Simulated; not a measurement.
Records of electronic-structure calculations.

## Ti2CBr2 (model structure) sheet: optical absorption

The cell holds 5 atoms: 2 Br, 2 Ti and 1 C. Its edges and angles: a = 3.320 Å, b = 3.320 Å, c = 20.790 Å, α = 90.0°, β = 90.0°, γ = 120.0°. All Cl replaced by Br in a single layer of Ti2CCl2. Vacuum lies along c.

```
Br Ti C
1.0
     3.32016    0.00000    0.00000
    -1.66008    2.87534    0.00000
     0.00000    0.00000   20.79000
Br Ti C
2 2 1
Direct
  0.00000 0.00000 0.36075
  0.66667 0.33333 0.63925
  0.00000 0.00000 0.55111
  0.66667 0.33333 0.44889
  0.33333 0.66667 0.50000
```

* method: DFT, PBE, plane-wave PAW, default files, scalar-relativistic, independent-particle optical response without local fields (and 2 further levels or steps)
* program: unnamed code
* settings of one run: response mesh 18×18×1, line width 0.05 eV, carrier damping 0.1 eV, cutoff 420 eV, Fermi-Dirac occupations, smearing width 0.05 eV, geometry relaxed
* cost: 3 runs, 59 s in all on 4 threads of Intel Xeon Platinum 8375C at 2.90GHz (Ice Lake), shared host (the runs of this entry)
* notes: Values taken over the cell’s volume include its vacuum. The program’s warnings: optics band completion and optics on partly filled bands. The Fermi-Dirac width of 0.05 eV acts as an electron temperature of 580 K in the carriers’ term. The carriers’ damping of 0.1 eV is typed, not computed; it shapes the response at the lowest energies. The run has no spin polarisation; magnetic order or correlation, untested here, could change the spectrum.
* gap on the path: 0 eV
* strongest absorbance peak: 4.50 eV
* peak absorbance: 27.3 %

At this level (PBE, independent particles) the Ti2CBr2 sheet is metallic or nearly so and absorbs 3.4 % of green light at normal incidence. In the base run the highest peak of the absorbance, the carriers’ rise at the lowest energies apart, is 27.3 % of normally incident light, at 4.50 eV (E ∥ x, up to 20 eV).

[Logs are printed without paths, hosts, clocks, repeated set-up lines and the standing remarks that a program may print on its own settings, such as how far it seeks lower states.]

[Hosts, paths, dates, database ids (printed as entryN), source tags and the programs' standing remarks are cut or masked in the printed files.]
